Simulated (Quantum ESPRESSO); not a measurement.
# LaN: band edges, effective masses and transport, part 3 of 7

How do electrons and holes move in LaN? Find the band edges, their curvature and the transport coefficients against doping.

Quantum ESPRESSO 7.5; DFT LDA, scalar-relativistic, plane waves, GBRV ultrasoft pseudopotentials.

So far, gap on the ground-state mesh (eV): step 2 (a first look on a coarse mesh) 1.60; step 3 (relaxing the structure) 1.18. The relaxed cell has a = 4.359, c = 3.550 Å (conventional setting).

### Step 4. Ground state

The self-consistent density of the unstrained cell, on which its band runs build.

scf.in

```
&control
   calculation = 'scf'
   prefix = 'x'
   outdir = './tmp'
   pseudo_dir = './pseudo'
   tprnfor = .true.
   tstress = .true.
/
&system
   ibrav = 0
   nat = 4
   ntyp = 2
   ecutwfc = 45.0
   ecutrho = 270.0
   occupations = 'fixed'
   nbnd = 18
/
&electrons
   conv_thr = 1.0d-12
   mixing_beta = 0.7
   electron_maxstep = 100
/
ATOMIC_SPECIES
 La    138.9055  La.upf
 N      14.0070  N.upf
CELL_PARAMETERS angstrom
     4.359285143    0.000000000    0.000000000
     0.000000000    4.359285143    0.000000000
     0.000000000    0.000000000    3.550002378
ATOMIC_POSITIONS crystal
 La     0.500000000   0.000000000   0.284665399
 La     0.000000000   0.500000000   0.715334601
 N      0.500000000   0.500000000   0.000000000
 N      0.000000000   0.000000000   0.000000000
K_POINTS automatic
 6 6 6 0 0 0
```

On the command line:

```
OMP_NUM_THREADS=1 mpirun -n 4 pw.x -nk 4 -in scf.in > scf.out
```

Log:

```text
[banner, memory and clock lines left out]
Program PWSCF v.7.5

     Message from routine setup:
     using ibrav=0 with symmetry is DISCOURAGED, use correct ibrav instead

     G-vector sticks info

     bravais-lattice index     =            0
     lattice parameter (alat)  =       8.2379  a.u.
     unit-cell volume          =     455.2561 (a.u.)^3
     number of atoms/cell      =            4
     number of atomic types    =            2
     number of electrons       =        32.00
     number of Kohn-Sham states=           18
     kinetic-energy cutoff     =      45.0000  Ry
     charge density cutoff     =     270.0000  Ry
     scf convergence threshold =      1.0E-12
     mixing beta               =       0.7000
     number of iterations used =            8  plain     mixing
     Exchange-correlation= SLA  PZ   NOGX NOGC
                           (   1   1   0   0   0   0   0)

     celldm(1)=   8.237855  celldm(2)=   0.000000  celldm(3)=   0.000000
     celldm(4)=   0.000000  celldm(5)=   0.000000  celldm(6)=   0.000000

     crystal axes: (cart. coord. in units of alat)
               a(1) = (   1.000000   0.000000   0.000000 )
               a(2) = (   0.000000   1.000000   0.000000 )
               a(3) = (   0.000000   0.000000   0.814354 )

     reciprocal axes: (cart. coord. in units 2 pi/alat)
               b(1) = (  1.000000  0.000000  0.000000 )
               b(2) = (  0.000000  1.000000  0.000000 )
               b(3) = (  0.000000  0.000000  1.227967 )

     PseudoPot. # 1 for La read from file:
     ./pseudo/La.upf
     Pseudo is Ultrasoft + core correction, Zval = 11.0
     Using radial grid of  995 points,  8 beta functions with:
                l(1) =   0
                l(2) =   0
                l(3) =   1
                l(4) =   1
                l(5) =   2
                l(6) =   2
                l(7) =   3
                l(8) =   3
     Q(r) pseudized with  8 coefficients,  rinner =    1.700   1.700   1.700
                                                       1.700   1.700   1.700
                                                       1.700

     PseudoPot. # 2 for N  read from file:
     ./pseudo/N.upf
     Pseudo is Ultrasoft + core correction, Zval =  5.0
     Using radial grid of  729 points,  4 beta functions with:
                l(1) =   0
                l(2) =   0
                l(3) =   1
                l(4) =   1
     Q(r) pseudized with  8 coefficients,  rinner =    0.900   0.900   0.900

     atomic species   valence    mass     pseudopotential
     La               11.00   138.90550     La( 1.00)
     N                 5.00    14.00700     N ( 1.00)

     16 Sym. Ops., with inversion, found ( 8 have fractional translation)

   Cartesian axes

     site n.     atom                  positions (alat units)
         1        La     tau(   1) = (   0.5000000   0.0000000   0.2318185  )
         2        La     tau(   2) = (   0.0000000   0.5000000   0.5825358  )
         3        N      tau(   3) = (   0.5000000   0.5000000   0.0000000  )
         4        N      tau(   4) = (   0.0000000   0.0000000   0.0000000  )

     number of k points=    40
                       cart. coord. in units 2pi/alat
        k(    1) = (   0.0000000   0.0000000   0.0000000), wk =   0.0092593
        k(    2) = (   0.0000000   0.0000000   0.2046611), wk =   0.0185185
        k(    3) = (   0.0000000   0.0000000   0.4093223), wk =   0.0185185
        k(    4) = (   0.0000000   0.0000000  -0.6139834), wk =   0.0092593
        k(    5) = (   0.0000000   0.1666667   0.0000000), wk =   0.0370370
        k(    6) = (   0.0000000   0.1666667   0.2046611), wk =   0.0740741
        k(    7) = (   0.0000000   0.1666667   0.4093223), wk =   0.0740741
        k(    8) = (   0.0000000   0.1666667  -0.6139834), wk =   0.0370370
        k(    9) = (   0.0000000   0.3333333   0.0000000), wk =   0.0370370
        k(   10) = (   0.0000000   0.3333333   0.2046611), wk =   0.0740741
        k(   11) = (   0.0000000   0.3333333   0.4093223), wk =   0.0740741
        k(   12) = (   0.0000000   0.3333333  -0.6139834), wk =   0.0370370
        k(   13) = (   0.0000000  -0.5000000   0.0000000), wk =   0.0185185
        k(   14) = (   0.0000000  -0.5000000   0.2046611), wk =   0.0370370
        k(   15) = (   0.0000000  -0.5000000   0.4093223), wk =   0.0370370
        k(   16) = (   0.0000000  -0.5000000  -0.6139834), wk =   0.0185185
[...]
k(   33) = (   0.3333333  -0.5000000   0.0000000), wk =   0.0370370
        k(   34) = (   0.3333333  -0.5000000   0.2046611), wk =   0.0740741
        k(   35) = (   0.3333333  -0.5000000   0.4093223), wk =   0.0740741
        k(   36) = (   0.3333333  -0.5000000  -0.6139834), wk =   0.0370370
        k(   37) = (  -0.5000000  -0.5000000   0.0000000), wk =   0.0092593
        k(   38) = (  -0.5000000  -0.5000000   0.2046611), wk =   0.0185185
        k(   39) = (  -0.5000000  -0.5000000   0.4093223), wk =   0.0185185
        k(   40) = (  -0.5000000  -0.5000000  -0.6139834), wk =   0.0092593

     Dense  grid:    34155 G-vectors     FFT dimensions: (  48,  48,  36)

     Smooth grid:    18601 G-vectors     FFT dimensions: (  36,  36,  30)

     Check: negative core charge=   -0.000002

     Initial potential from superposition of free atoms

     starting charge      31.9427, renormalised to      32.0000

     negative rho (up, down):  1.635E-01 0.000E+00
     Starting wfcs are   48 randomized atomic wfcs

     per-process dynamical memory:    41.5 Mb

     Self-consistent Calculation

     iteration #  1     ecut=    45.00 Ry     beta= 0.70
     Davidson diagonalization with overlap
     ethr =  1.00E-02,  avg # of iterations =  2.0

     negative rho (up, down):  1.541E-01 0.000E+00

     total energy              =    -244.07230559 Ry
     estimated scf accuracy    <       1.79223607 Ry

     iteration #  2     ecut=    45.00 Ry     beta= 0.70
     Davidson diagonalization with overlap
     ethr =  5.60E-03,  avg # of iterations =  5.2

     negative rho (up, down):  7.559E-02 0.000E+00

     total energy              =    -243.81401825 Ry
     estimated scf accuracy    <       8.12407241 Ry

     iteration #  3     ecut=    45.00 Ry     beta= 0.70
     Davidson diagonalization with overlap
     ethr =  5.60E-03,  avg # of iterations =  4.3

     negative rho (up, down):  8.963E-02 0.000E+00

     total energy              =    -245.09490316 Ry
     estimated scf accuracy    <       0.05638942 Ry

     iteration #  4     ecut=    45.00 Ry     beta= 0.70
     Davidson diagonalization with overlap
     ethr =  1.76E-04,  avg # of iterations =  5.2

[...]
negative rho (up, down):  1.027E-01 0.000E+00

     total energy              =    -245.11500411 Ry
     estimated scf accuracy    <          4.5E-10 Ry

     iteration # 16     ecut=    45.00 Ry     beta= 0.70
     Davidson diagonalization with overlap
     ethr =  1.42E-12,  avg # of iterations =  4.3

     negative rho (up, down):  1.027E-01 0.000E+00

     total energy              =    -245.11500411 Ry
     estimated scf accuracy    <          1.8E-11 Ry

     iteration # 17     ecut=    45.00 Ry     beta= 0.70
     Davidson diagonalization with overlap
     ethr =  1.00E-13,  avg # of iterations =  5.5

     negative rho (up, down):  1.027E-01 0.000E+00

     total energy              =    -245.11500411 Ry
     estimated scf accuracy    <          8.1E-11 Ry

     iteration # 18     ecut=    45.00 Ry     beta= 0.70
     Davidson diagonalization with overlap
     ethr =  1.00E-13,  avg # of iterations =  4.0

     negative rho (up, down):  1.027E-01 0.000E+00

     End of self-consistent calculation

          k = 0.0000 0.0000 0.0000 (  2303 PWs)   bands (ev):

   -18.1688 -17.5877  -2.5529  -2.5529  -2.0334  -0.9432  -0.9432  -0.7334
     1.0012   1.9224  10.1705  12.0533  12.0533  12.1285  13.0498  13.0498
    14.4836  15.5999

          k = 0.0000 0.0000 0.2047 (  2350 PWs)   bands (ev):

   -18.1034 -17.5913  -2.4249  -2.4249  -2.3847  -1.1736  -1.0077  -1.0077
     1.0795   2.2456  10.3940  11.3488  11.6233  11.6233  12.7897  12.7897
    14.6806  15.7533

          k = 0.0000 0.0000 0.4093 (  2322 PWs)   bands (ev):

   -17.9449 -17.6241  -2.9868  -2.0891  -2.0891  -1.9073  -1.2179  -1.2179
     1.2465   2.7473  10.2397  10.3599  11.0520  11.0520  12.1115  12.1115
    15.2033  16.3669

          k = 0.0000 0.0000-0.6140 (  2318 PWs)   bands (ev):

   -17.8211 -17.6841  -3.2505  -2.2337  -1.7717  -1.7717  -1.4735  -1.4735
     1.3361   2.9649   9.7859  10.1812  10.8712  10.8712  11.7255  11.7255
    15.6646  16.3269

          k = 0.0000 0.1667 0.0000 (  2319 PWs)   bands (ev):

   -18.1273 -17.6233  -2.7223  -2.4569  -2.0680  -1.2804  -1.0650  -0.7973
     1.4396   2.4023  10.3471  11.8007  11.9151  12.0886  12.7952  12.8737
    14.9075  15.6740

          k = 0.0000 0.1667 0.2047 (  2313 PWs)   bands (ev):

   -18.0658 -17.6216  -2.7442  -2.3373  -2.2566  -1.5284  -1.1101  -0.9437
     1.4910   2.5579  10.5218  11.0261  11.5650  11.8933  12.5514  12.6918
    15.1115  15.8641

          k = 0.0000 0.1667 0.4093 (  2324 PWs)   bands (ev):

   -17.9188 -17.6404  -3.1479  -2.3240  -2.0274  -1.8766  -1.2709  -1.1793
     1.6146   2.7858  10.1223  10.3298  10.9161  11.5752  11.8248  12.4193
    15.6130  16.4503

          k = 0.0000 0.1667-0.6140 (  2308 PWs)   bands (ev):

   -17.8065 -17.6875  -3.3866  -2.5294  -1.7416  -1.6138  -1.4822  -1.4691
     1.6850   2.8732   9.8803   9.9440  10.7094  11.4165  11.5404  12.1763
    15.9844  16.6002

          k = 0.0000 0.3333 0.0000 (  2314 PWs)   bands (ev):

[...]
15.4187  15.5975

          k = 0.0000 0.3333 0.2047 (  2320 PWs)   bands (ev):

[...]
15.6499  15.8686

          k = 0.0000 0.3333 0.4093 (  2312 PWs)   bands (ev):

[...]
16.3836  16.5110

          k = 0.0000 0.3333-0.6140 (  2316 PWs)   bands (ev):

[...]
16.5666  16.6139

          k = 0.0000-0.5000 0.0000 (  2310 PWs)   bands (ev):

[...]
15.4254  15.4254

          k = 0.0000-0.5000 0.2047 (  2300 PWs)   bands (ev):

[...]
15.7389  15.7389

          k = 0.0000-0.5000 0.4093 (  2328 PWs)   bands (ev):

[...]
16.5805  16.5805

          k = 0.0000-0.5000-0.6140 (  2356 PWs)   bands (ev):

[...]
16.7319  16.7319

          k = 0.1667 0.1667 0.0000 (  2317 PWs)   bands (ev):

[...]
k = 0.1667 0.1667 0.2047 (  2322 PWs)   bands (ev):

[...]
k = 0.1667 0.1667 0.4093 (  2314 PWs)   bands (ev):

[...]
k = 0.1667 0.1667-0.6140 (  2316 PWs)   bands (ev):

[...]
k = 0.1667 0.3333 0.0000 (  2317 PWs)   bands (ev):

[...]
k = 0.1667 0.3333 0.2047 (  2316 PWs)   bands (ev):

[...]
k = 0.1667 0.3333 0.4093 (  2317 PWs)   bands (ev):

[...]
k = 0.1667 0.3333-0.6140 (  2320 PWs)   bands (ev):

[...]
k = 0.1667-0.5000 0.0000 (  2308 PWs)   bands (ev):

[...]
k = 0.1667-0.5000 0.2047 (  2306 PWs)   bands (ev):

[...]
k = 0.1667-0.5000 0.4093 (  2328 PWs)   bands (ev):

[...]
k = 0.1667-0.5000-0.6140 (  2344 PWs)   bands (ev):

[...]
k = 0.3333 0.3333 0.0000 (  2316 PWs)   bands (ev):

[...]
k = 0.3333 0.3333 0.2047 (  2321 PWs)   bands (ev):

[...]
k = 0.3333 0.3333 0.4093 (  2330 PWs)   bands (ev):

[...]
k = 0.3333 0.3333-0.6140 (  2320 PWs)   bands (ev):

[...]
k = 0.3333-0.5000 0.0000 (  2328 PWs)   bands (ev):

[...]
15.3078  15.3078

          k = 0.3333-0.5000 0.2047 (  2318 PWs)   bands (ev):

[...]
15.7216  15.7216

          k = 0.3333-0.5000 0.4093 (  2328 PWs)   bands (ev):

[...]
16.1930  16.1931

          k = 0.3333-0.5000-0.6140 (  2324 PWs)   bands (ev):

[...]
16.2693  16.2696

          k =-0.5000-0.5000 0.0000 (  2320 PWs)   bands (ev):

   -17.8399 -17.8399  -3.9929  -3.9929  -1.1514  -1.1514  -0.7792  -0.7792
     3.7523   3.7523   9.9866   9.9866  11.7660  11.7660  12.5434  12.5434
    15.1746  15.1746

          k =-0.5000-0.5000 0.2047 (  2304 PWs)   bands (ev):

   -17.8077 -17.8077  -3.8093  -3.8093  -1.5088  -1.5088  -0.9974  -0.9974
     3.7265   3.7265  10.4737  10.4737  11.8268  11.8268  12.3603  12.3603
    15.6794  15.6794

          k =-0.5000-0.5000 0.4093 (  2352 PWs)   bands (ev):

   -17.7422 -17.7422  -3.3020  -3.3020  -2.1476  -2.1476  -1.5865  -1.5865
     3.6943   3.6943  11.3177  11.3177  11.9539  11.9539  12.1512  12.1512
    16.2841  16.4433

          k =-0.5000-0.5000-0.6140 (  2328 PWs)   bands (ev):

   -17.7088 -17.7088  -2.7898  -2.7898  -2.4379  -2.4379  -2.1449  -2.1449
     3.6872   3.6872  11.6978  11.6978  12.0206  12.0206  12.0973  12.0973
    16.2827  16.2830

     highest occupied, lowest unoccupied level (ev):    13.3071   14.4836

!    total energy              =    -245.11500411 Ry
     estimated scf accuracy    <          6.2E-13 Ry

     The total energy is the sum of the following terms:
     one-electron contribution =       7.41847199 Ry
     hartree contribution      =      17.91512797 Ry
     xc contribution           =    -108.88922454 Ry
     ewald contribution        =    -161.55937953 Ry

     convergence has been achieved in  18 iterations

     negative rho (up, down):  1.027E-01 0.000E+00

     Forces acting on atoms (cartesian axes, Ry/au):

     atom    1 type  1   force =     0.00000000    0.00000000    0.00001186
     atom    2 type  1   force =     0.00000000    0.00000000   -0.00001186
     atom    3 type  2   force =     0.00000000    0.00000000    0.00000000
     atom    4 type  2   force =     0.00000000    0.00000000    0.00000000

     Total force =     0.000017     Total SCF correction =     0.000001

     Computing stress (Cartesian axis) and pressure

     negative rho (up, down):  1.027E-01 0.000E+00
          total   stress  (Ry/bohr**3)                   (kbar)     P=        0.45
   0.00000284   0.00000000   0.00000000            0.42        0.00        0.00
   0.00000000   0.00000284   0.00000000            0.00        0.42        0.00
   0.00000000   0.00000000   0.00000354            0.00        0.00        0.52

     XML data file, charge density, pseudopotentials, collected wavefunctions
```

Run time: 17 s. Hardware: 4 MPI ranks of Intel Xeon Platinum 8488C (Sapphire Rapids), shared host; peak memory 0.16 GiB.

At this level the gap is 1.18 eV on the k-mesh of the self-consistent run, which can miss the band edges.

(Continued in part 4 of 7.)

[Launcher and loader lines and one remark on files are left out of these logs.]

[Logs are printed without paths, hosts, clocks, repeated set-up lines and the standing remarks that a program may print on its own settings, such as how far it seeks lower states.]

[Hosts, paths, dates, database ids (printed as entryN), source tags and the programs' standing remarks are cut or masked in the printed files.]
